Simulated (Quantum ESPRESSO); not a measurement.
# Phonon transport in KCl (Fm-3m) with pw.x and phono3py, part 2 of 5

How well does the lattice of KCl conduct heat, and how do the transport settings change the answer?

Measurements to reproduce:
- thermal conductivity 7.1 W/m/K near room temperature (given in “Combining the AFLOW GIBBS and Elastic Libraries to efficiently and robustly screen thermo-mechanical properties of solids”, 2017, arXiv:1611.05714)
- thermal conductivity 7.1 W/m/K near room temperature (given in “Predicting the lattice thermal conductivity of solids by solving the Boltzmann transport equation: AFLOW - AAPL an automated, accurate and efficient framework”, 2017, arXiv:1611.05481)

Quantum ESPRESSO 7.5; DFT LDA, scalar-relativistic, plane waves, GBRV ultrasoft pseudopotentials.

So far. Step 2 (A first coarse run): The start is under -2.6 GPa at this level and looks like an insulator or semiconductor on this mesh.

## (3) Relaxation

The vibrations must be taken about the equilibrium of this functional, not about the starting cell, so the structure is relaxed.

relax.in reads:

```
 &control
    calculation='vc-relax',
    prefix='x',
    outdir='./tmp',
    pseudo_dir='./pseudo',
    tprnfor=.true.,
    tstress=.true.,
    forc_conv_thr=2.0d-05,
    etot_conv_thr=1.0d-07,
    nstep=40,
 /
 &system
    ibrav=0,
    nat=2,
    ntyp=2,
    ecutwfc=40.0,
    ecutrho=240.0,
    occupations='fixed',
    nbnd=10,
 /
 &electrons
    conv_thr=1.0d-11,
    mixing_beta=0.7,
    electron_maxstep=100,
 /
 &ions
 /
 &cell
    press_conv_thr=0.1,
 /
ATOMIC_SPECIES
 K      39.0983  K.upf
 Cl     35.4500  Cl.upf
CELL_PARAMETERS angstrom
     0.000000000    3.146470000    3.146470000
     3.146470000    0.000000000    3.146470000
     3.146470000    3.146470000    0.000000000
ATOMIC_POSITIONS crystal
 K      0.000000000   0.000000000   0.000000000
 Cl     0.500000000   0.500000000   0.500000000
K_POINTS automatic
 6 6 6 0 0 0
```

Command:

```sh
OMP_NUM_THREADS=1 mpirun -n 8 pw.x -nk 8 -in relax.in > relax.out
```

Log:

```text
[banner, memory and clock lines left out]
Program PWSCF v.7.5

     Message from routine setup:
     using ibrav=0 with symmetry is DISCOURAGED, use correct ibrav instead

     G-vector sticks info

     bravais-lattice index     =            0
     lattice parameter (alat)  =       8.4089  a.u.
     unit-cell volume          =     420.4336 (a.u.)^3
     number of atoms/cell      =            2
     number of atomic types    =            2
     number of electrons       =        16.00
     number of Kohn-Sham states=           10
     kinetic-energy cutoff     =      40.0000  Ry
     charge density cutoff     =     240.0000  Ry
     scf convergence threshold =      1.0E-11
     mixing beta               =       0.7000
     number of iterations used =            8  plain     mixing
     energy convergence thresh.=      1.0E-07
     force convergence thresh. =      2.0E-05
     press convergence thresh. =      1.0E-01
     Exchange-correlation=  SLA  PZ   NOGX NOGC
                           (   1   1   0   0   0   0   0)
     nstep                     =           40

     celldm(1)=   8.408867  celldm(2)=   0.000000  celldm(3)=   0.000000
     celldm(4)=   0.000000  celldm(5)=   0.000000  celldm(6)=   0.000000

     crystal axes: (cart. coord. in units of alat)
               a(1) = (   0.000000   0.707107   0.707107 )
               a(2) = (   0.707107   0.000000   0.707107 )
               a(3) = (   0.707107   0.707107   0.000000 )

     reciprocal axes: (cart. coord. in units 2 pi/alat)
               b(1) = ( -0.707107  0.707107  0.707107 )
               b(2) = (  0.707107 -0.707107  0.707107 )
               b(3) = (  0.707107  0.707107 -0.707107 )

     PseudoPot. # 1 for K  read from file:
     ./pseudo/K.upf
     Pseudo is Ultrasoft + core correction, Zval =  9.0
     Using radial grid of  841 points,  6 beta functions with:
                l(1) =   0
                l(2) =   0
                l(3) =   1
                l(4) =   1
                l(5) =   2
                l(6) =   2
     Q(r) pseudized with  6 coefficients,  rinner =    1.500   1.500   1.500
                                                       1.500   1.500

     PseudoPot. # 2 for Cl read from file:
     ./pseudo/Cl.upf
     Pseudo is Ultrasoft + core correction, Zval =  7.0
     Using radial grid of  909 points,  6 beta functions with:
                l(1) =   0
                l(2) =   0
                l(3) =   1
                l(4) =   1
                l(5) =   2
                l(6) =   2
     Q(r) pseudized with  8 coefficients,  rinner =    1.300   1.300   1.300
                                                       1.300   1.300

     atomic species   valence    mass     pseudopotential
     K                 9.00    39.09830     K ( 1.00)
     Cl                7.00    35.45000     Cl( 1.00)

     48 Sym. Ops., with inversion, found

   Cartesian axes

     site n.     atom                  positions (alat units)
         1        K      tau(   1) = (   0.0000000   0.0000000   0.0000000  )
         2        Cl     tau(   2) = (   0.7071068   0.7071068   0.7071068  )

     number of k points=    16
                       cart. coord. in units 2pi/alat
        k(    1) = (   0.0000000   0.0000000   0.0000000), wk =   0.0092593
        k(    2) = (   0.1178511   0.1178511  -0.1178511), wk =   0.0740741
        k(    3) = (   0.2357023   0.2357023  -0.2357023), wk =   0.0740741
        k(    4) = (  -0.3535534  -0.3535534   0.3535534), wk =   0.0370370
        k(    5) = (   0.2357023   0.0000000  -0.0000000), wk =   0.0555556
        k(    6) = (   0.3535534   0.1178511  -0.1178511), wk =   0.2222222
        k(    7) = (  -0.2357023  -0.4714045   0.4714045), wk =   0.2222222
        k(    8) = (  -0.1178511  -0.3535534   0.3535534), wk =   0.2222222
        k(    9) = (   0.0000000  -0.2357023   0.2357023), wk =   0.1111111
        k(   10) = (   0.4714045   0.0000000  -0.0000000), wk =   0.0555556
        k(   11) = (  -0.1178511  -0.5892557   0.5892557), wk =   0.2222222
        k(   12) = (  -0.0000000  -0.4714045   0.4714045), wk =   0.1111111
        k(   13) = (  -0.7071068   0.0000000   0.0000000), wk =   0.0277778
        k(   14) = (  -0.2357023  -0.4714045   0.7071068), wk =   0.2222222
        k(   15) = (  -0.1178511  -0.3535534   0.5892557), wk =   0.2222222
        k(   16) = (  -0.7071068   0.2357023   0.0000000), wk =   0.1111111

     Dense  grid:    26469 G-vectors     FFT dimensions: (  45,  45,  45)

     Smooth grid:    14331 G-vectors     FFT dimensions: (  36,  36,  36)

     Initial potential from superposition of free atoms

     starting charge      15.4972, renormalised to      16.0000

     negative rho (up, down):  1.537E-02 0.000E+00
     Starting wfcs are   12 randomized atomic wfcs

     per-process dynamical memory:    36.3 Mb

     Self-consistent Calculation

     iteration #  1     ecut=    40.00 Ry     beta= 0.70
     Davidson diagonalization with overlap
     ethr =  1.00E-02,  avg # of iterations =  5.6

     Threshold (ethr) on eigenvalues was too large:
     Diagonalizing with lowered threshold

     Davidson diagonalization with overlap
     ethr =  6.63E-04,  avg # of iterations =  2.9

     negative rho (up, down):  1.502E-02 0.000E+00

     total energy              =     -90.50549037 Ry
     estimated scf accuracy    <       0.09326511 Ry

     iteration #  2     ecut=    40.00 Ry     beta= 0.70
     Davidson diagonalization with overlap
     ethr =  5.83E-04,  avg # of iterations =  2.9

     negative rho (up, down):  1.453E-02 0.000E+00

     total energy              =     -90.53491821 Ry
     estimated scf accuracy    <       0.01275606 Ry

     iteration #  3     ecut=    40.00 Ry     beta= 0.70
     Davidson diagonalization with overlap
     ethr =  7.97E-05,  avg # of iterations =  6.2

     negative rho (up, down):  1.435E-02 0.000E+00

     total energy              =     -90.53800836 Ry
     estimated scf accuracy    <       0.00047018 Ry

     iteration #  4     ecut=    40.00 Ry     beta= 0.70
     Davidson diagonalization with overlap
     ethr =  2.94E-06,  avg # of iterations =  8.4

     negative rho (up, down):  1.435E-02 0.000E+00

     total energy              =     -90.53859861 Ry
     estimated scf accuracy    <       0.00001790 Ry

     iteration #  5     ecut=    40.00 Ry     beta= 0.70
     Davidson diagonalization with overlap
     ethr =  1.12E-07,  avg # of iterations =  5.9

     negative rho (up, down):  1.432E-02 0.000E+00

     total energy              =     -90.53861630 Ry
     estimated scf accuracy    <       0.00000041 Ry

[...]
l(5) =   2
                l(6) =   2
     Q(r) pseudized with  6 coefficients,  rinner =    1.500   1.500   1.500
[...]
PseudoPot. # 2 for Cl read from file:
     ./pseudo/Cl.upf
     Pseudo is Ultrasoft + core correction, Zval =  7.0
     Using radial grid of  909 points,  6 beta functions with:
                l(1) =   0
                l(2) =   0
                l(3) =   1
                l(4) =   1
                l(5) =   2
                l(6) =   2
     Q(r) pseudized with  8 coefficients,  rinner =    1.300   1.300   1.300
[...]
atomic species   valence    mass     pseudopotential
     K                 9.00    39.09830     K ( 1.00)
     Cl                7.00    35.45000     Cl( 1.00)

     48 Sym. Ops., with inversion, found

   Cartesian axes

     site n.     atom                  positions (alat units)
         1        K      tau(   1) = (  -0.0000000   0.0000000  -0.0000000  )
         2        Cl     tau(   2) = (   0.6795339   0.6795339   0.6795339  )

     number of k points=    16
                       cart. coord. in units 2pi/alat
[...]
k(    9) = (   0.0000000  -0.2452661   0.2452661), wk =   0.1111111
        k(   10) = (   0.4905323   0.0000000  -0.0000000), wk =   0.0555556
        k(   11) = (  -0.1226331  -0.6131654   0.6131654), wk =   0.2222222
        k(   12) = (   0.0000000  -0.4905323   0.4905323), wk =   0.1111111
        k(   13) = (  -0.7357984  -0.0000000   0.0000000), wk =   0.0277778
        k(   14) = (  -0.2452661  -0.4905323   0.7357984), wk =   0.2222222
        k(   15) = (  -0.1226331  -0.3678992   0.6131654), wk =   0.2222222
        k(   16) = (  -0.7357984   0.2452661   0.0000000), wk =   0.1111111

     Dense  grid:    23409 G-vectors     FFT dimensions: (  40,  40,  40)

     Smooth grid:    12675 G-vectors     FFT dimensions: (  36,  36,  36)

     Initial potential from superposition of free atoms

     starting charge      15.4972, renormalised to      16.0000

[...]
Starting wfcs are   12 randomized atomic wfcs

     per-process dynamical memory:    32.7 Mb

     Self-consistent Calculation

[...]
c_bands:  1 eigenvalues not converged
     c_bands:  1 eigenvalues not converged
[...]
total energy              =     -90.54169603 Ry
[...]
iteration # 11     ecut=    40.00 Ry     beta= 0.70
     Davidson diagonalization with overlap
     ethr =  4.19E-13,  avg # of iterations = 10.4

[...]
total energy              =     -90.54169603 Ry
     estimated scf accuracy    <          2.0E-10 Ry

     iteration # 12     ecut=    40.00 Ry     beta= 0.70
     Davidson diagonalization with overlap
     ethr =  4.19E-13,  avg # of iterations =  1.1

[...]
total energy              =     -90.54169603 Ry
     estimated scf accuracy    <          1.7E-10 Ry

     iteration # 13     ecut=    40.00 Ry     beta= 0.70
     Davidson diagonalization with overlap
     ethr =  4.19E-13,  avg # of iterations =  3.9

     negative rho (up, down):  1.402E-02 0.000E+00

     total energy              =     -90.54169603 Ry
     estimated scf accuracy    <          2.4E-11 Ry

     iteration # 14     ecut=    40.00 Ry     beta= 0.70
     Davidson diagonalization with overlap
     ethr =  1.49E-13,  avg # of iterations =  1.8

     negative rho (up, down):  1.402E-02 0.000E+00

     total energy              =     -90.54169603 Ry
     estimated scf accuracy    <          2.3E-11 Ry

     iteration # 15     ecut=    40.00 Ry     beta= 0.70
     Davidson diagonalization with overlap
     ethr =  1.42E-13,  avg # of iterations =  1.0

     negative rho (up, down):  1.402E-02 0.000E+00

     total energy              =     -90.54169603 Ry
     estimated scf accuracy    <          1.4E-11 Ry

     iteration # 16     ecut=    40.00 Ry     beta= 0.70
     Davidson diagonalization with overlap
     ethr =  1.00E-13,  avg # of iterations =  2.0

     negative rho (up, down):  1.402E-02 0.000E+00

     total energy              =     -90.54169603 Ry
     estimated scf accuracy    <          2.9E-13 Ry

     iteration # 17     ecut=    40.00 Ry     beta= 0.70
     Davidson diagonalization with overlap
     ethr =  1.00E-13,  avg # of iterations =  1.1

     negative rho (up, down):  1.402E-02 0.000E+00

     total energy              =     -90.54169603 Ry
     estimated scf accuracy    <          2.1E-13 Ry

     iteration # 18     ecut=    40.00 Ry     beta= 0.70
     Davidson diagonalization with overlap
     ethr =  1.00E-13,  avg # of iterations =  1.0

     negative rho (up, down):  1.402E-02 0.000E+00

     End of self-consistent calculation

          k = 0.0000 0.0000 0.0000 (  1639 PWs)   bands (ev):

[...]
k = 0.1226 0.1226-0.1226 (  1576 PWs)   bands (ev):

[...]
k = 0.2453 0.2453-0.2453 (  1609 PWs)   bands (ev):

[...]
k =-0.3679-0.3679 0.3679 (  1568 PWs)   bands (ev):

[...]
k = 0.2453 0.0000-0.0000 (  1591 PWs)   bands (ev):

[...]
k = 0.3679 0.1226-0.1226 (  1600 PWs)   bands (ev):

[...]
k =-0.2453-0.4905 0.4905 (  1585 PWs)   bands (ev):

[...]
k =-0.1226-0.3679 0.3679 (  1586 PWs)   bands (ev):

[...]
k = 0.0000-0.2453 0.2453 (  1590 PWs)   bands (ev):

   -25.1094 -10.8274  -8.8242  -8.7714  -8.5893   0.6829   1.1953   1.3037
     8.2484   9.2031

          k = 0.4905 0.0000-0.0000 (  1580 PWs)   bands (ev):

   -25.1009 -10.7057  -8.8447  -8.8447  -8.7807   0.6096   1.2904   1.2904
     7.8888   9.0057

          k =-0.1226-0.6132 0.6132 (  1606 PWs)   bands (ev):

   -25.0956 -10.6775  -8.9427  -8.8491  -8.7677   0.6885   1.0602   1.1951
     8.0456  10.0606

          k = 0.0000-0.4905 0.4905 (  1596 PWs)   bands (ev):

   -25.0954 -10.7674  -8.9495  -8.8201  -8.6308   0.6057   0.9102   1.0809
     8.9664  10.1311

          k =-0.7358-0.0000 0.0000 (  1588 PWs)   bands (ev):

   -25.0941 -10.5614  -9.0219  -8.8692  -8.8692   0.7347   1.2469   1.2469
     7.5238  10.0116

          k =-0.2453-0.4905 0.7358 (  1599 PWs)   bands (ev):

   -25.0989 -10.7856  -8.8799  -8.8339  -8.6294   0.5384   1.0775   1.1366
     8.6904   9.4687

          k =-0.1226-0.3679 0.6132 (  1596 PWs)   bands (ev):

   -25.0954 -10.7675  -8.9072  -8.8762  -8.6168   0.5955   0.9619   1.0388
     9.2940   9.5536

          k =-0.7358 0.2453 0.0000 (  1614 PWs)   bands (ev):

   -25.0939 -10.6630  -8.9845  -8.9082  -8.7012   0.8263   0.9477   1.0753
     8.3960  10.4101

     highest occupied, lowest unoccupied level (ev):     1.5023    6.6654

!    total energy              =     -90.54169603 Ry
     estimated scf accuracy    <          9.7E-14 Ry

     The total energy is the sum of the following terms:
     one-electron contribution =     -26.43223351 Ry
     hartree contribution      =      18.45380843 Ry
     xc contribution           =     -18.39418788 Ry
     ewald contribution        =     -64.16908308 Ry

     convergence has been achieved in  18 iterations

     negative rho (up, down):  1.402E-02 0.000E+00

     Forces acting on atoms (cartesian axes, Ry/au):

     atom    1 type  1   force =     0.00000000   -0.00000000   -0.00000000
     atom    2 type  2   force =    -0.00000000    0.00000000    0.00000000

     Total force =     0.000000     Total SCF correction =     0.000000

     Computing stress (Cartesian axis) and pressure

     negative rho (up, down):  1.402E-02 0.000E+00
          total   stress  (Ry/bohr**3)                   (kbar)     P=       -4.00
  -0.00002716  -0.00000000   0.00000000           -4.00       -0.00        0.00
  -0.00000000  -0.00002716  -0.00000000           -0.00       -4.00       -0.00
   0.00000000  -0.00000000  -0.00002716            0.00       -0.00       -4.00

     XML data file, charge density, pseudopotentials, collected wavefunctions
```

It took 18 s on 8 MPI ranks of Arm Neoverse V1, shared host; 2.4 min of CPU time.

Step by step:

```csv
step,energy less that of the first step (eV),largest force (eV/Å),volume (Å³)
1,0.0000,0.0000,62.30
2,-0.0131,0.0000,61.47
3,-0.0301,0.0000,60.23
4,-0.0495,0.0000,58.41
5,-0.0632,0.0000,55.74
6,-0.0635,0.0000,55.25
7,-0.0635,0.0000,55.29
8,-0.0635,0.0000,55.29
9,-0.0419,0.0000,55.29
```

| conventional cell, symmetrised | before | after | change |
| --- | --- | --- | --- |
| a (Å) | 6.293 | 6.048 | -3.9 % |
| b (Å) | 6.293 | 6.048 | -3.9 % |
| c (Å) | 6.293 | 6.048 | -3.9 % |
| volume (Å³/atom) | 31.15 | 27.65 | -11.2 % |

The relaxed structure:

```xyz
2
Lattice="0.0000 3.0238 3.0238 3.0238 0.0000 3.0238 3.0238 3.0238 0.0000" Properties=species:S:1:pos:R:3 pbc="T T T"
K     0.0000    0.0000    0.0000
Cl    3.0238    3.0238    3.0238
```

Numbers from this step:

| Quantity | Value |
| --- | --- |
| volume per atom | 27.65 Å³ |
| pressure | -0.4000 GPa |
| gap on the k-mesh | 5.163 eV |

After the last step pw.x solved the final cell once more on a basis chosen for it, which moves the energy without moving the atoms.

(Continued in part 3 of 5.)

[Logs are printed without paths, hosts, clocks, repeated set-up lines and the standing remarks that a program may print on its own settings, such as how far it seeks lower states.]

[Hosts, paths, dates, database ids (printed as entryN), source tags and the programs' standing remarks are cut or masked in the printed files.]

[A step with changed settings may run another functional than the one named; its input shows which.]

[Pressures of single members of a volume series are the stress at the run's cutoff; with an incomplete basis they can lie off −dE/dV of the same runs, and they are not shown converged.]
